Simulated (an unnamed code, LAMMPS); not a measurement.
**Glassy 72SiO2-20Al2O3-4ZnO-4BaO (mol %) (83 atoms): where an added charge goes**

Aim: add and remove one electron in glassy 72SiO2-20Al2O3-4ZnO-4BaO (mol %) (83 atoms), with atoms held and relaxed, and read trapping energy and localisation.

Calculated with the unnamed code; Kohn-Sham DFT, PBE, PAW (set soft_2), plane waves.

## 1. The starting structure

The cell holds 83 atoms: 18 Si, 10 Al, 1 Zn, 1 Ba and 53 O. Cell: a = 10.211 Å, b = 10.211 Å, c = 10.211 Å, α = 90.0°, β = 90.0°, γ = 90.0°. 83 atoms (18 Si, 10 Al, 1 Zn, 1 Ba, 53 O) placed at random at 2.62 g/cm³, melted at 4000 K for 10 ps at fixed volume with the Morse and Coulomb pair potential with partial charges (Pedone, Malavasi, Menziani, Cormack and Segre, J. Phys. Chem. B 110, 11780 (2006)). Quenched from 4000 K to 300 K at 20 K/ps and fixed volume, held 10 ps at zero pressure, then minimised at fixed cell.

What the set-up can't give: The quench rate of 20 K/ps far exceeds what a furnace or splat quench reaches, so expect more defects and frozen-in strain than in a real sample. The starting topology of bonds comes from the classical model, and needn't be the one that DFT or experiment would give. Sampling is at Γ alone, for a cell whose shortest periodic width is 10 Å. No spin–orbit coupling is included, so levels derived from the heavy atoms are approximate.

## 2. Single point at the start

A single point comes first, to see the forces before anything moves.

File input.yaml:

```yaml
crystal:
  lattice:
    - [10.21058, 0.0, 0.0]
    - [0.0, 10.21058, 0.0]
    - [0.0, 0.0, 10.21058]
  atoms:
    - { symbol: Si, position: [0.42642, 0.00389, 0.96716] }
    - { symbol: Si, position: [0.85535, 0.608, 0.57026] }
    - { symbol: Si, position: [0.52057, 0.18083, 0.16917] }
    - { symbol: Si, position: [0.1573, 0.6426, 0.54108] }
    - { symbol: Si, position: [0.12632, 0.42251, 0.98832] }
    - { symbol: Si, position: [0.37415, 0.54806, 0.08894] }
    - { symbol: Si, position: [0.58487, 0.17731, 0.62475] }
    - { symbol: Si, position: [0.0047, 0.14122, 0.65849] }
    - { symbol: Si, position: [0.98193, 0.81741, 0.245] }
    - { symbol: Si, position: [0.70272, 0.08939, 0.36848] }
    - { symbol: Si, position: [0.65676, 0.82525, 0.88576] }
    - { symbol: Si, position: [0.60015, 0.63257, 0.40809] }
    - { symbol: Si, position: [0.2649, 0.18854, 0.35489] }
    - { symbol: Si, position: [0.94225, 0.50994, 0.22663] }
    - { symbol: Si, position: [0.86822, 0.90381, 0.51683] }
    - { symbol: Si, position: [0.35111, 0.4678, 0.38264] }
    - { symbol: Si, position: [0.28554, 0.83544, 0.1742] }
    - { symbol: Si, position: [0.97445, 0.24859, 0.37494] }
    - { symbol: Al, position: [0.66194, 0.60562, 0.10327] }
    - { symbol: Al, position: [0.91506, 0.88376, 0.95864] }
    - { symbol: Al, position: [0.11766, 0.66921, 0.82706] }
    - { symbol: Al, position: [0.97788, 0.17147, 0.95356] }
    - { symbol: Al, position: [0.74975, 0.34305, 0.07251] }
    - { symbol: Al, position: [0.3228, 0.07864, 0.66499] }
    - { symbol: Al, position: [0.55666, 0.86896, 0.61804] }
    - { symbol: Al, position: [0.80771, 0.35334, 0.76367] }
    - { symbol: Al, position: [0.2974, 0.89867, 0.46793] }
    - { symbol: Al, position: [0.17784, 0.97175, 0.8534] }
    - { symbol: Zn, position: [0.85585, 0.5841, 0.88385] }
    - { symbol: Ba, position: [0.47658, 0.50386, 0.7482] }
    - { symbol: O, position: [0.93108, 0.22263, 0.77722] }
    - { symbol: O, position: [0.83031, 0.51591, 0.69478] }
    - { symbol: O, position: [0.11268, 0.27225, 0.96774] }
    - { symbol: O, position: [0.94431, 0.39551, 0.33166] }
    - { symbol: O, position: [0.24609, 0.57122, 0.43514] }
    - { symbol: O, position: [0.76126, 0.40855, 0.91525] }
    - { symbol: O, position: [0.14657, 0.08646, 0.70336] }
    - { symbol: O, position: [0.84383, 0.16194, 0.35348] }
    - { symbol: O, position: [0.43302, 0.20549, 0.65407] }
    - { symbol: O, position: [0.86377, 0.22288, 0.05871] }
    - { symbol: O, position: [0.67775, 0.28265, 0.68874] }
    - { symbol: O, position: [0.32022, 0.95003, 0.07264] }
    - { symbol: O, position: [0.20293, 0.81044, 0.8545] }
    - { symbol: O, position: [0.60803, 0.02928, 0.66943] }
    - { symbol: O, position: [0.55358, 0.75274, 0.49322] }
    - { symbol: O, position: [0.0039, 0.23673, 0.53337] }
    - { symbol: O, position: [0.89802, 0.86684, 0.12561] }
    - { symbol: O, position: [0.60561, 0.76805, 0.74974] }
    - { symbol: O, position: [0.61427, 0.17729, 0.4685] }
    - { symbol: O, position: [0.11158, 0.1999, 0.3085] }
    - { symbol: O, position: [0.5171, 0.54612, 0.03228] }
    - { symbol: O, position: [0.71535, 0.70097, 0.972] }
    - { symbol: O, position: [0.9272, 0.01434, 0.60959] }
    - { symbol: O, position: [0.33793, 0.03704, 0.84314] }
    - { symbol: O, position: [0.1305, 0.83584, 0.19998] }
    - { symbol: O, position: [0.32593, 0.69517, 0.11513] }
    - { symbol: O, position: [0.77268, 0.92702, 0.88462] }
    - { symbol: O, position: [0.8027, 0.49914, 0.14542] }
    - { symbol: O, position: [0.74137, 0.58364, 0.46533] }
    - { symbol: O, position: [0.49219, 0.13262, 0.02345] }
    - { symbol: O, position: [0.17563, 0.79529, 0.51997] }
    - { symbol: O, position: [0.05735, 0.46948, 0.12451] }
    - { symbol: O, position: [0.9583, 0.65942, 0.26123] }
    - { symbol: O, position: [0.35932, 0.47446, 0.22648] }
    - { symbol: O, position: [0.61591, 0.07639, 0.24247] }
    - { symbol: O, position: [0.00744, 0.59482, 0.53386] }
    - { symbol: O, position: [0.39088, 0.92505, 0.60826] }
    - { symbol: O, position: [0.20186, 0.60848, 0.68829] }
    - { symbol: O, position: [0.61028, 0.30751, 0.15867] }
    - { symbol: O, position: [0.96658, 0.74348, 0.87495] }
    - { symbol: O, position: [0.34734, 0.86043, 0.3141] }
    - { symbol: O, position: [0.53064, 0.89088, 0.95023] }
    - { symbol: O, position: [0.61322, 0.6555, 0.25546] }
    - { symbol: O, position: [0.38176, 0.18032, 0.24767] }
    - { symbol: O, position: [0.2741, 0.47947, 0.98602] }
    - { symbol: O, position: [0.26824, 0.07264, 0.4594] }
    - { symbol: O, position: [0.73366, 0.95827, 0.45056] }
    - { symbol: O, position: [0.04868, 0.51026, 0.88363] }
    - { symbol: O, position: [0.29796, 0.32796, 0.42304] }
    - { symbol: O, position: [0.8475, 0.76764, 0.58944] }
    - { symbol: O, position: [0.49107, 0.51476, 0.43793] }
    - { symbol: O, position: [0.95188, 0.88213, 0.3835] }
    - { symbol: O, position: [0.03198, 0.01174, 0.92969] }
kpoints:
  mp_grid: { grid: [1, 1, 1] }
hamiltonian:
  xc: pbe
scf:
  occupations: { method: gaussian, width: 0.025 }
output:
  forces: true
```

The run is started by

```console
dft run input.yaml --threads 4 --pin off --max-ram 8192MiB --backend cpu --events-out ev --progress --plain --runs-dir out
```

Numbers of over 12 decimals in the logs are rounded to 6 here.

Output:

```text
Engine: dft, x86_64-unknown-linux-gnu
Pseudopotentials: kind: paw
Pseudopotential: Si, paw, valence charge 4, recommended cutoff 420 eV (normal), Si.paw
Pseudopotential: Al, paw, valence charge 3, recommended cutoff 420 eV (normal), Al.paw
Pseudopotential: Zn, paw, valence charge 12, recommended cutoff 420 eV (normal), Zn.paw
Pseudopotential: Ba, paw, valence charge 10, recommended cutoff 420 eV (normal), Ba.paw
Pseudopotential: O, paw, valence charge 6, recommended cutoff 420 eV (normal), O.paw
[... 5 lines on functional and potentials left out ...]
Crystal: 83 atoms, lattice volume = 1064.514 Å³
Basis set: ecut = 420 eV, 20815 PW (Γ), exchange–correlation on 144×144×144 points (8 copies of the dense FFT grid, shifted against one another)
Bands: 304, of which v1, the nominal top of the filled ones, is band 221 counted from 1 (220 counted from 0)
Symmetry: 1 space group operations
Space group: P1 (ITA 1), of the structure as read, at distance tolerance 1.0e-4 Å
k-points: 1
[... 11 lines on functional and potentials left out ...]
Initial density: superposition of atomic densities (neutral atoms: chi_scale 0, normalization atom), corrected by the library's trained network
Initial wavefunctions: pseudopotential atomic-orbital guess
Functional: x = pbe(κ = 0.804, μ = 0.219515), c = pbe(β = 0.066725)
SCF iter   1: F=—  HF=-56254.015447 eV  |F-HF|=—  |Δ(HF+E_count)|=         —  Δρ=2.12e-3  dr2=5.28e-2  ethr=1.77e-3  ⟨swp⟩=6.0  Hψ=1363  notcnv=0  defer=67
preconditioner: auto → Resta (q_TF=auto, 2.357 Å⁻¹)  ε∞=3.3  [insulator: Δε(μ)=3.949 eV  Ē_g=15.800 eV  σ=0.025 eV  W_gap=1.00  n_scr=250 (ndim 8)  ℏωp=23.9 eV  f_vac=0.120  D(μ)=0.00/eV (n_scr^D=0)  ε∞_Penn≈3.3]
SCF iter   2: F=—  HF=-56254.032768 eV  |F-HF|=—  |Δ(HF+E_count)|=   1.73e-2  Δρ=1.14e-3  dr2=1.33e-2  ethr=1.19e-5  ⟨swp⟩=2.0  Hψ=525  notcnv=0  defer=79
SCF iter   3: F=—  HF=-56254.035698 eV  |F-HF|=—  |Δ(HF+E_count)|=   2.93e-3  Δρ=4.69e-4  dr2=3.45e-3  ethr=3.01e-6  ⟨swp⟩=2.0  Hψ=397  notcnv=0  defer=31
automatic band count: iteration 3 solves 256 bands in place of 304: the levels show a gap, and the empty bands left out lie too high to hold charge; the band table lists the bands solved (type scf.n_extra_bands for more)
SCF iter   4: F=—  HF=-56254.036381 eV  |F-HF|=—  |Δ(HF+E_count)|=   6.83e-4  Δρ=1.34e-4  dr2=2.38e-4  ethr=7.80e-7  ⟨swp⟩=2.0  Hψ=396  notcnv=0  defer=31
SCF iter   5: F=—  HF=-56254.036428 eV  |F-HF|=—  |Δ(HF+E_count)|=   4.73e-5  Δρ=7.56e-5  dr2=5.66e-5  ethr=5.39e-8  ⟨swp⟩=2.0  Hψ=444  notcnv=0  defer=31
SCF iter   6: F=—  HF=-56254.037818 eV  |F-HF|=—  |Δ(HF+E_count)|=   1.39e-3  Δρ=4.17e-5  dr2=1.41e-5  ethr=1.28e-8  ⟨swp⟩=2.0  Hψ=445  notcnv=0  defer=31
SCF iter   7: F=—  HF=-56254.037817 eV  |F-HF|=—  |Δ(HF+E_count)|=   1.44e-6  Δρ=1.16e-5  dr2=1.28e-6  ethr=3.19e-9  ⟨swp⟩=2.0  Hψ=409  notcnv=0  defer=31
SCF iter   8: F=—  HF=-56254.037817 eV  |F-HF|=—  |Δ(HF+E_count)|=   6.06e-7  Δρ=6.36e-6  dr2=3.78e-7  ethr=2.91e-10  ⟨swp⟩=2.0  Hψ=444  notcnv=0  defer=31
SCF iter   9: F=-56254.037818 eV  HF=-56254.037818 eV  |F-HF|=1.22e-8  |Δ(HF+E_count)|=   1.02e-7  Δρ=1.77e-6  dr2=3.34e-8  ethr=2.26e-11  ⟨swp⟩=2.0  Hψ=925  notcnv=0
SCF 1 converged in 9 iterations: F = -56254.037818 eV  dr2 = 3.34e-8
  greatest PAW one-centre occupation: 0.993 electrons in one spin orbital (limit 2), on the Zn atom at site 28 (counted from 0), in its partial waves of l = 2
SCF converged after 9 iterations
Free energy (F): -56254.037818 eV
Harris-Foulkes:  -56254.037818 eV  (|F-HF|=1.22e-8)
Internal energy: -56254.037818 eV  (E = F + TS)
E sigma→0 (E₀):  -56254.037818 eV
Fermi energy:    5.931813 eV
--- Per-component energies (eV) ---
  E_band       = -1594.797796
  E_kinetic    = 10869.654823
  E_local      = -29960.431060  (includes V_loc(G=0)·N_el)
  E_nonlocal   = 3769.738304
  E_hartree    = 11297.949123
  E_xc         = -5662.088486
  E_vxc        = -6381.937757  (∫ρ·V_xc dr)
  E_paw        = -29403.861271  (= ΣΔE_a)
  E_vpaw       = -2487.846903  (= ΣTr[D̂ρ^β])
  E_aug_tail   = 0.136081  (compensation charges beyond the density's cutoff)
  E_ewald      = -17165.135331
  E_smearing   = -0.000000  (= −TS)
  E_closure    = 0.000000  (closes the sum)
  Σ components = -56254.037818   (vs F -56254.037818, Δ=0.00e0)
--- Forces (eV/Å), atoms counted from 1 ---
  atom   1  Si     0.32322558    -1.17200925     1.48778350
  atom   2  Si     0.44543935     1.67807289    -0.92849125
  atom   3  Si     0.03475179    -0.18659626     1.29590112
  atom   4  Si     0.15771960     0.72674473     0.58299134
  atom   5  Si    -1.44286100     1.06460931     1.40576435
  atom   6  Si    -1.23326889     0.85222067     1.88910188
  atom   7  Si     0.19402688    -2.21543494    -1.05665909
  atom   8  Si    -0.92056565     0.09799088    -1.45225787
  atom   9  Si     0.37215646    -0.74123516    -0.42431385
  atom  10  Si     0.44767562     1.32300639     1.98647224
  atom  11  Si     0.49056651     0.21868923     0.14199952
  atom  12  Si    -0.12670206    -0.14346760    -0.08140055
  atom  13  Si     0.12863640     0.75966127    -0.40833247
  atom  14  Si     1.10056537     0.09648569    -1.88905649
[...]
atom  82  O      0.59045618     0.44212517     0.50119035
  atom  83  O     -0.38239795     0.29425942     0.34828099
  max |Σ_I F_I| component: 9.30e-5 eV/Å
```

Elapsed: 9.4 s, on 4 threads of AMD EPYC 7R32 (Zen 2), shared host; peak memory 1.4 GiB.

In the SCF lines HF is the Harris–Foulkes energy and dr2 the Hartree energy of the density residual, in eV; the loop may stop once dr2 is under the threshold and the program's other checks hold. Hψ counts applications of the Hamiltonian.

The r.m.s. force at the start is 0.78 eV/Å.

## 3. Relaxation

With the cell held, the atoms are moved downhill towards a nearby minimum.

File input.yaml:

```yaml
crystal:
  lattice:
    - [10.21058, 0.0, 0.0]
    - [0.0, 10.21058, 0.0]
    - [0.0, 0.0, 10.21058]
  atoms:
    [... the 83 atom lines of step 2 ...]
kpoints:
  mp_grid: { grid: [1, 1, 1] }
hamiltonian:
  xc: pbe
scf:
  occupations: { method: gaussian, width: 0.025 }
output:
  forces: true
relax:
  f_tol: 0.05
  max_steps: 120
```

Output:

```text
[...]
Crystal: 83 atoms, lattice volume = 1064.514 Å³
Basis set: ecut = 420 eV, 20815 PW (Γ), exchange–correlation on 144×144×144 points (8 copies of the dense FFT grid, shifted against one another)
Bands: 304, of which v1, the nominal top of the filled ones, is band 221 counted from 1 (220 counted from 0)
Symmetry: 1 space group operations
[...]
k-points: 1
[...]
SCF iter   1: F=—  HF=-56254.015448 eV  |F-HF|=—  |Δ(HF+E_count)|=         —  Δρ=2.12e-3  dr2=5.28e-2  ethr=1.77e-3  ⟨swp⟩=6.0  Hψ=1363  notcnv=0  defer=67
[...]
SCF iter   5: F=-56254.037792 eV  HF=-56254.037810 eV  |F-HF|=1.75e-5  |Δ(HF+E_count)|=   5.27e-5  Δρ=7.51e-5  dr2=5.60e-5  ethr=5.38e-8  ⟨swp⟩=2.0  Hψ=444  notcnv=0  defer=79
SCF iter   6: F=-56254.037808 eV  HF=-56254.037818 eV  |F-HF|=1.09e-5  |Δ(HF+E_count)|=   8.54e-6  Δρ=4.11e-5  dr2=1.39e-5  ethr=1.27e-8  ⟨swp⟩=2.0  Hψ=974  notcnv=0
SCF 1 converged in 6 iterations: F = -56254.037808 eV  dr2 = 1.39e-5
[...]
relax step   1: F+E_penalty+E_count = -56254.03780752 eV  Δ(F+E_penalty+E_count) = +0.000e0 eV  max|allowed force component| = 2.216e0 eV/Å  Δτ_max = 0.0000 Å  (6 SCF iters, dr2 threshold 6.25e-5 eV, accepted)
[...]
relax step   2: F+E_penalty+E_count = -56255.55622677 eV  Δ(F+E_penalty+E_count) = -1.518e0 eV  max|allowed force component| = 1.445e0 eV/Å  Δτ_max = 0.1937 Å  (6 SCF iters, dr2 threshold 1.00e-4 eV, accepted)
[...]
relax step   3: F+E_penalty+E_count = -56257.03113385 eV  Δ(F+E_penalty+E_count) = -1.475e0 eV  max|allowed force component| = 7.472e-1 eV/Å  Δτ_max = 0.1954 Å  (6 SCF iters, dr2 threshold 1.00e-4 eV, accepted)
relax step   4: F+E_penalty+E_count = -56257.17898681 eV  Δ(F+E_penalty+E_count) = -1.479e-1 eV  max|allowed force component| = 3.814e-1 eV/Å  Δτ_max = 0.1948 Å  (6 SCF iters, dr2 threshold 1.00e-4 eV, accepted)
relax step   5: F+E_penalty+E_count = -56257.26948878 eV  Δ(F+E_penalty+E_count) = -9.050e-2 eV  max|allowed force component| = 2.162e-1 eV/Å  Δτ_max = 0.1394 Å  (5 SCF iters, dr2 threshold 3.79e-5 eV, accepted)
relax step   6: F+E_penalty+E_count = -56257.30148514 eV  Δ(F+E_penalty+E_count) = -3.200e-2 eV  max|allowed force component| = 1.562e-1 eV/Å  Δτ_max = 0.0810 Å  (6 SCF iters, dr2 threshold 1.22e-5 eV, accepted)
relax step   7: F+E_penalty+E_count = -56257.23898555 eV  Δ(F+E_penalty+E_count) = +6.250e-2 eV  max|allowed force component| = 3.691e-1 eV/Å  Δτ_max = 0.2000 Å  (7 SCF iters, dr2 threshold 7.85e-6 eV, rejected (line search))
relax step   8: F+E_penalty+E_count = -56257.34041975 eV  Δ(F+E_penalty+E_count) = -3.893e-2 eV  max|allowed force component| = 1.441e-1 eV/Å  Δτ_max = 0.0980 Å  (10 SCF iters, accepted)
relax step   9: F+E_penalty+E_count = -56257.34831148 eV  Δ(F+E_penalty+E_count) = -7.892e-3 eV  max|allowed force component| = 1.058e-1 eV/Å  Δτ_max = 0.0361 Å  (5 SCF iters, dr2 threshold 1.08e-5 eV, accepted)
relax step  10: F+E_penalty+E_count = -56257.33747131 eV  Δ(F+E_penalty+E_count) = +1.084e-2 eV  max|allowed force component| = 1.554e-1 eV/Å  Δτ_max = 0.0646 Å  (7 SCF iters, dr2 threshold 6.03e-6 eV, rejected (line search))
relax step  11: F+E_penalty+E_count = -56257.35436080 eV  Δ(F+E_penalty+E_count) = -6.049e-3 eV  max|allowed force component| = 7.144e-2 eV/Å  Δτ_max = 0.0311 Å  (9 SCF iters, accepted)
[...]
relax step  12: F+E_penalty+E_count = -56257.35666596 eV  Δ(F+E_penalty+E_count) = -2.305e-3 eV  max|allowed force component| = 3.201e-2 eV/Å  Δτ_max = 0.0296 Å  (7 SCF iters, accepted)
SCF converged after 7 iterations
Free energy (F): -56257.356666 eV
[...]
Internal energy: -56257.356666 eV  (E = F + TS)
E sigma→0 (E₀):  -56257.356666 eV
Fermi energy:    5.810947 eV
[...]
Σ components = -56257.356666   (vs F -56257.356666, Δ=0.00e0)
--- Forces (eV/Å), atoms counted from 1 ---
  atom   1  Si    -0.00024824    -0.01641534     0.00361481
  atom   2  Si    -0.01048351    -0.00258159     0.02554575
  atom   3  Si     0.00820022    -0.01022548     0.00441815
  atom   4  Si    -0.01213387     0.00314514    -0.00338043
[...]
atom  83  O      0.00453528     0.01009440    -0.00385648
  max |Σ_I F_I| component: 6.88e-5 eV/Å
--- Relaxed structure (12 steps of the walk, 10 accepted, 0 SCFs on fresh bases) ---
  F+E_penalty+E_count = -56257.35666596 eV   max|allowed force component| = 3.201e-2 eV/Å
  atoms:
    - { symbol: Si, position: [0.420072, 0.00510484, 0.977058] }
    - { symbol: Si, position: [0.859487, 0.608147, 0.561921] }
    - { symbol: Si, position: [0.524431, 0.180987, 0.175317] }
    - { symbol: Si, position: [0.158289, 0.647836, 0.540573] }
[...]
- { symbol: O, position: [0.028223, 0.012869, 0.932281] }
```

The job ended after 83 s (4 threads; peak memory 1.4 GiB; 4.8 min of CPU time).

The relaxation converged after 12 steps, 3.32 eV below its start, with a largest force component of 0.032 eV/Å.

[end of part 1 of 4]

[Logs are printed without paths, hosts, clocks, repeated set-up lines and the standing remarks that a program may print on its own settings, such as how far it seeks lower states.]

[Hosts, paths, dates, database ids (printed as entryN), source tags and the programs' standing remarks are cut or masked in the printed files.]
